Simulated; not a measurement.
## NMR shift of metallic ZrC from a Zeeman field

Wanted: spin susceptibility and spin part of the Knight shift of ZrC, from the response to a Zeeman field.

Calculated with an electronic-structure code; DFT, PBE, plane-wave PAW, default files (PAW set soft_2), collinear spin, scalar-relativistic.

The database entry behind the starting cell differs from later determinations by our own check (an axis about 0.7 % long against later determinations), so it need not match the best structure at ambient conditions.

### Step 1. The structure

Symmetry: Fm-3m, No. 225, cubic system. Conventional cell: a = 4.730 Å, b = 4.730 Å, c = 4.730 Å, α = 90.00°, β = 90.00°, γ = 90.00°. Zr has 6 C at 2.37 Å nearest. C has 6 Zr at 2.37 Å nearest. Farther neighbours are not listed.

Structure file:

```cif
data_structure
_symmetry_space_group_name_H-M 'Fm-3m'
_symmetry_Int_Tables_number 225
_cell_length_a 4.7300
_cell_length_b 4.7300
_cell_length_c 4.7300
_cell_angle_alpha 90.000
_cell_angle_beta 90.000
_cell_angle_gamma 90.000
_cell_volume 105.82
loop_
_atom_site_label
_atom_site_type_symbol
_atom_site_symmetry_multiplicity
_atom_site_Wyckoff_symbol
_atom_site_fract_x
_atom_site_fract_y
_atom_site_fract_z
_atom_site_occupancy
Zr1 Zr 4 b 0.50000 0.00000 0.00000 1
C1 C 4 a 0.00000 0.00000 0.00000 1
```

The cell is an entry of the Crystallography Open Database; it need not be the form that is stable at ambient conditions.

### Step 2. Applying a field to the spins

A field acting on the spins alone polarises the electrons at the Fermi level, and through exchange the cores. The spin density that this leaves at a nucleus gives the contact field (2μ₀/3) μB ρ_s, and its ratio to B is the isotropic contact shift K; the spin-dipolar anisotropy is not included. The field, 300 T, is far above laboratory fields so that the moment stands clear of numerical noise; it splits the spins by 35 meV, against a smearing of 100 meV. The net moment comes from states near the Fermi level, so the mesh must be dense.

Input file input.yaml:

```yaml
crystal:
  lattice:
    - [0.0, 2.365, 2.365]
    - [2.365, 0.0, 2.365]
    - [2.365, 2.365, 0.0]
  atoms:
    - { symbol: Zr, position: [0.5, 0.5, 0.5] }
    - { symbol: C, position: [0.0, 0.0, 0.0] }
kpoints:
  mp_grid: { grid: [20, 20, 20] }
scf:
  lower_state_search: "off"
  occupations: { method: fermi_dirac, width: 0.1 }
  convergence: { dr2_threshold: 1.0e-10 }
hamiltonian:
  xc: pbe
output:
  efg: { contact_densities: true, quadrupole_moments_barn: { Zr: -0.176 } }
  forces: false
  dos: { de: 0.02 }
  write_density: true
  write_potential: true
  elf: true
  volumetric_format: npy
magnetization:
  spin_polarized: true
  magnetic_field: 300
```

On the command line:

```console
$ dft run input.yaml --threads 4 --pin off --max-ram 8192MiB --backend cpu --events-out ev --progress --plain --runs-dir out
```

Numbers of over 12 decimals in the logs are rounded to 6 here.

The log of the run:

```text
[a pick of lines, long numbers rounded; other set-up, energy and force rows are left out]
Functional definition: PBE
Basis set: ecut = 420 eV, 531 PW (Γ)
Symmetry: 48 space group operations
k-points: 256 of 8000
SCF iter   1: F=—  HF=-4437.107156 eV  |F-HF|=—  |Δ(HF+E_count)|=         —  Δρ=4.28e-2 (↑4.28e-2 ↓4.27e-2)  dr2=3.03e0  dr2_m=2.32e-6  M=0.003 μB ∫|m|=0.003 μB  β_m=1.00  ethr=3.10e-3  ⟨swp⟩=5.0  Hψ=32807  notcnv=0
preconditioner: auto → none  [metal: Δε(μ)=0.010 eV  Ē_g=18.765 eV  σ=0.100 eV  W_gap=0.02  n_scr=8 (ndim 8)  ℏωp=27.0 eV  f_vac=0.000  D(μ)=0.20/eV (n_scr^D=0)  sad-step TF]
SCF iter   2: F=—  HF=-4436.005876 eV  |F-HF|=—  |Δ(HF+E_count)|=    1.10e0  Δρ=2.84e-2 (↑2.84e-2 ↓1.98e-2)  dr2=4.86e-1  dr2_m=6.88e-2  M=0.695 μB ∫|m|=0.695 μB  ethr=3.10e-3  ⟨swp⟩=2.0  Hψ=13142  notcnv=0  defer=224
SCF iter   3: F=—  HF=-4436.582108 eV  |F-HF|=—  |Δ(HF+E_count)|=         —  Δρ=2.93e-2 (↑2.30e-2 ↓2.93e-2)  dr2=7.72e-1  dr2_m=5.04e-2  M=0.057 μB ∫|m|=0.087 μB  β_m=0.30  ethr=3.04e-3  ⟨swp⟩=1.0  Hψ=6432  notcnv=0  defer=224
SCF iter   4: F=—  HF=-4436.465194 eV  |F-HF|=—  |Δ(HF+E_count)|=   1.17e-1  Δρ=1.68e-2 (↑1.68e-2 ↓1.28e-2)  dr2=5.53e-2  dr2_m=2.66e-2  M=0.051 μB ∫|m|=0.072 μB  β_m=0.30  ethr=3.04e-3  ⟨swp⟩=2.0  Hψ=10614  notcnv=0  defer=224
SCF iter   5: F=—  HF=-4436.478345 eV  |F-HF|=—  |Δ(HF+E_count)|=   1.32e-2  Δρ=1.11e-2 (↑1.11e-2 ↓9.55e-3)  dr2=2.38e-2  dr2_m=1.45e-2  M=0.039 μB ∫|m|=0.058 μB  β_m=0.30  ethr=3.45e-4  ⟨swp⟩=1.2  Hψ=9686  notcnv=0  defer=150
SCF iter   6: F=—  HF=-4436.488954 eV  |F-HF|=—  |Δ(HF+E_count)|=   1.06e-2  Δρ=5.68e-3 (↑5.67e-3 ↓5.68e-3)  dr2=1.38e-4  dr2_m=7.77e-3  M=0.031 μB ∫|m|=0.048 μB  β_m=0.30  ethr=1.49e-4  ⟨swp⟩=2.1  Hψ=7980  notcnv=0  defer=150
SCF iter   7: F=—  HF=-4436.497599 eV  |F-HF|=—  |Δ(HF+E_count)|=         —  Δρ=3.75e-4 (↑3.75e-4 ↓3.03e-4)  dr2=3.27e-5  dr2_m=5.09e-6  M=0.005 μB ∫|m|=0.005 μB  β_m=1.00  ethr=8.63e-7  ⟨swp⟩=5.1  Hψ=28478  notcnv=0  defer=18
SCF iter   8: F=—  HF=-4436.497606 eV  |F-HF|=—  |Δ(HF+E_count)|=   7.02e-6  Δρ=2.13e-4 (↑2.13e-4 ↓2.07e-4)  dr2=1.24e-5  dr2_m=3.12e-7  M=0.006 μB ∫|m|=0.006 μB  β_m=0.30  ethr=2.04e-7  ⟨swp⟩=1.0  Hψ=10752  notcnv=0  defer=16
SCF iter   9: F=—  HF=-4436.497611 eV  |F-HF|=—  |Δ(HF+E_count)|=   5.34e-6  Δρ=8.16e-5 (↑8.16e-5 ↓7.58e-5)  dr2=1.30e-6  dr2_m=2.14e-7  M=0.006 μB ∫|m|=0.006 μB  β_m=0.30  ethr=7.73e-8  ⟨swp⟩=2.3  Hψ=8693  notcnv=0  defer=16
SCF iter  10: F=—  HF=-4436.497612 eV  |F-HF|=—  |Δ(HF+E_count)|=   6.81e-7  Δρ=5.72e-5 (↑5.65e-5 ↓5.72e-5)  dr2=6.07e-7  dr2_m=1.49e-7  M=0.006 μB ∫|m|=0.006 μB  β_m=0.61  ethr=8.15e-9  ⟨swp⟩=1.0  Hψ=6561  notcnv=0  defer=16
SCF iter  11: F=—  HF=-4436.497613 eV  |F-HF|=—  |Δ(HF+E_count)|=   1.11e-6  Δρ=3.14e-5 (↑3.14e-5 ↓1.23e-5)  dr2=6.73e-7  dr2_m=2.72e-8  M=0.006 μB ∫|m|=0.006 μB  β_m=0.48  ethr=3.79e-9  ⟨swp⟩=2.1  Hψ=8347  notcnv=0  defer=16
SCF iter  12: F=—  HF=-4436.497613 eV  |F-HF|=—  |Δ(HF+E_count)|=   1.08e-7  Δρ=8.02e-6 (↑7.02e-6 ↓8.02e-6)  dr2=2.09e-9  dr2_m=1.22e-8  M=0.006 μB ∫|m|=0.006 μB  β_m=0.74  ethr=3.79e-9  ⟨swp⟩=2.1  Hψ=8203  notcnv=0  defer=16
SCF iter  13: F=—  HF=-4436.497613 eV  |F-HF|=—  |Δ(HF+E_count)|=   1.68e-8  Δρ=2.26e-6 (↑2.26e-6 ↓2.14e-6)  dr2=4.34e-10  dr2_m=1.03e-9  M=0.006 μB ∫|m|=0.006 μB  β_m=0.84  ethr=1.30e-11  ⟨swp⟩=2.3  Hψ=10468  notcnv=0  defer=16
SCF iter  14: F=-4436.497613 eV  HF=-4436.497613 eV  |F-HF|=0.00e0  |Δ(HF+E_count)|=   1.60e-9  Δρ=4.21e-7 (↑4.21e-7 ↓4.19e-7)  dr2=5.17e-11  dr2_m=2.78e-11  M=0.006 μB ∫|m|=0.006 μB  β_m=0.82  ethr=1.00e-12  ⟨swp⟩=3.9  Hψ=17902  notcnv=0
SCF iter  15: F=-4436.497613 eV  HF=-4436.497613 eV  |F-HF|=1.82e-12  |Δ(HF+E_count)|=  3.46e-11  Δρ=6.87e-8 (↑6.22e-8 ↓6.87e-8)  dr2=1.37e-12  dr2_m=5.54e-13  M=0.006 μB ∫|m|=0.006 μB  β_m=0.84  ethr=1.00e-12  ⟨swp⟩=1.0  Hψ=18680  notcnv=0
SCF iter  16: F=-4436.497613 eV  HF=-4436.497613 eV  |F-HF|=9.09e-13  |Δ(HF+E_count)|=  1.82e-12  Δρ=5.78e-9 (↑4.96e-9 ↓5.78e-9)  dr2=4.19e-15  dr2_m=4.89e-15  M=0.006 μB ∫|m|=0.006 μB  ethr=1.00e-12  ⟨swp⟩=1.0  Hψ=15208  notcnv=0
SCF converged after 16 iterations
Magnetization: 0.0060 μB (8.0030 up, 7.9970 down)
Absolute magnetization: 0.0060 μB (∫|ρ↑−ρ↓|, with the PAW one-centre terms)
Per-site moments (μB) at R_I (Å): [(0.000593564, 0.975563), (0.00372925, 0.975563)]
Free energy (F): -4436.497613 eV
Fermi energy:    14.558639 eV
--- PAW observables at the nuclei: V_zz in 10²¹ V/m², potentials from the cell's mean, atoms counted from 1 ---
  atom   1  Zr V_zz =    +0.000000   η = 0.0000   by run symmetry: forbidden   C_q = -0.0000 MHz
            electrostatic potential = -5929.417646 V   contact ρ = 490519.526508 e/Å³   contact ρ_s (e/Å³): all electrons -0.002874, valence -0.002398
  atom   2  C  V_zz =    -0.000000   η = 0.0000   by run symmetry: forbidden
            electrostatic potential = -423.203380 V   contact ρ = 869.758168 e/Å³   contact ρ_s (e/Å³): all electrons +0.001679, valence +0.004402
--- Band table (eV; the first three rows and the last of 512) ---
  k-point 0 ↑: bands = ["-33.6388", "-11.3629", "-11.3629", "-11.3629", "3.2890", "15.4595", "15.4595", "15.4595", "15.6202", "15.6202", "15.6202", "17.2905", "17.2905"]
  k-point 1 ↑: bands = ["-33.6365", "-11.3839", "-11.3648", "-11.3648", "3.3445", "14.9030", "15.0695", "15.0695", "15.7838", "15.7838", "16.0438", "17.6320", "17.6320"]
  k-point 2 ↑: bands = ["-33.6300", "-11.4444", "-11.3701", "-11.3701", "3.5075", "14.1752", "14.4678", "14.4678", "15.9834", "15.9834", "16.4113", "18.3756", "18.3756"]
  k-point 255 ↓: bands = ["-33.4795", "-11.8055", "-11.8055", "-11.6136", "5.1652", "11.9746", "12.2374", "12.2374", "17.8007", "17.8007", "20.1049", "21.4426", "21.4447"]
```

The job ended after 10 s (4 threads of Arm Neoverse N1, shared host; peak memory 0.46 GiB).

The moment is 0.00598 μB a cell, a spin susceptibility of 5.56 × 10⁻⁶ emu per mole of atoms. With 7.769 T for 1 e/Å³:

```csv
site,nucleus,contact shift (ppm),from valence states,rest (mostly cores)
Zr,91Zr,-74,-62,-12
C,13C,43,114,-71
```

The split depends on the files: semicore shells that they treat as valence count in the first part.

### Step 3. Is the response linear?

The shift is a ratio that holds only while the moment grows in step with the field, so the field is doubled.

input.yaml, as its differences from that of step 2:

```diff
@@ -19,9 +19,4 @@
   forces: false
-  dos: { de: 0.02 }
-  write_density: true
-  write_potential: true
-  elf: true
-  volumetric_format: npy
 magnetization:
   spin_polarized: true
-  magnetic_field: 300
+  magnetic_field: 600
```

The log of the run:

```text
[a pick of lines, long numbers rounded; other set-up, energy and force rows are left out]
[...]
Basis set: ecut = 420 eV, 531 PW (Γ)
Symmetry: 48 space group operations
k-points: 256 of 8000
[...]
SCF converged after 16 iterations
Magnetization: 0.0120 μB (8.0060 up, 7.9940 down)
Absolute magnetization: 0.0120 μB (∫|ρ↑−ρ↓|, with the PAW one-centre terms)
Per-site moments (μB) at R_I (Å): [(0.00118981, 0.975563), (0.00746151, 0.975563)]
Free energy (F): -4436.497768 eV
Fermi energy:    14.558460 eV
[...]
atom   1  Zr V_zz =    -0.000000   η = 0.0000   by run symmetry: forbidden   C_q = +0.0000 MHz
[...]
atom   2  C  V_zz =    -0.000000   η = 0.0000   by run symmetry: forbidden
[...]
```

Run time: 10 s. Hardware: 4 threads; peak memory 0.46 GiB; 30 s of CPU time.

The moment goes from 0.00598 to 0.0120 μB, a factor of 2.00, and the shift of Zr from -74 to -75 ppm. The response is linear on all sites, to 3 % of the larger of shift and valence part or 3 ppm; the largest move is -0 ppm, on Zr.

### Step 4. How settled the numbers are

Each row names what differs in the settings from the first run, the PAW files staying the same unless named (PBE, default files (PAW set soft_2), mesh 20×20×20, fermi dirac smearing of 0.1 eV, cutoff 420 eV, 300 T). Shifts in ppm; times on 4 threads of Arm Neoverse N1, shared host.

```csv
run,time,χ_s (10⁻⁶ emu/mol),Zr,C
first run,10 s,5.56,-74,43
"r2SCAN, cutoff 500 eV",21 s,4.91,-41,84
mesh 14×14×14,6.2 s,5.55,-49,48
mesh 10×10×10,4 s,6.30,-66,52
1000 T,10 s,5.58,-75,44
```

### Step 5. Results

```yaml
91zr_contact_shift: -74 ppm
13c_contact_shift: 43 ppm
spin_susceptibility: 5.56 × 10⁻⁶ emu per mole of atoms
```

In words: The spin part of the Knight shift is -74 ppm on Zr and 43 ppm on C in the first run. For its size, with shifts under 60 ppm counted as 60, C moves most with the settings. No row of the table has a finer mesh on this cell, so the value may still hold a sampling error; the coarser mesh 14×14×14 differs by +4 ppm on C. Another functional changes the shift of C by +41 ppm (r2SCAN, with its higher cutoff). Over the rows of this table on the first cell the shift spans -75 to -41 ppm on Zr and 43 to 84 ppm on C. 2 further runs of this session (failed, refused or on trial settings) are not shown. The orbital shift is left out; on d- and f-block metals such as Zr it can be large.

[Logs are printed without paths, hosts, clocks, repeated set-up lines and the standing remarks that a program may print on its own settings, such as how far it seeks lower states.]

[Hosts, paths, dates, database ids (printed as entryN), source tags and the programs' standing remarks are cut or masked in the printed files.]
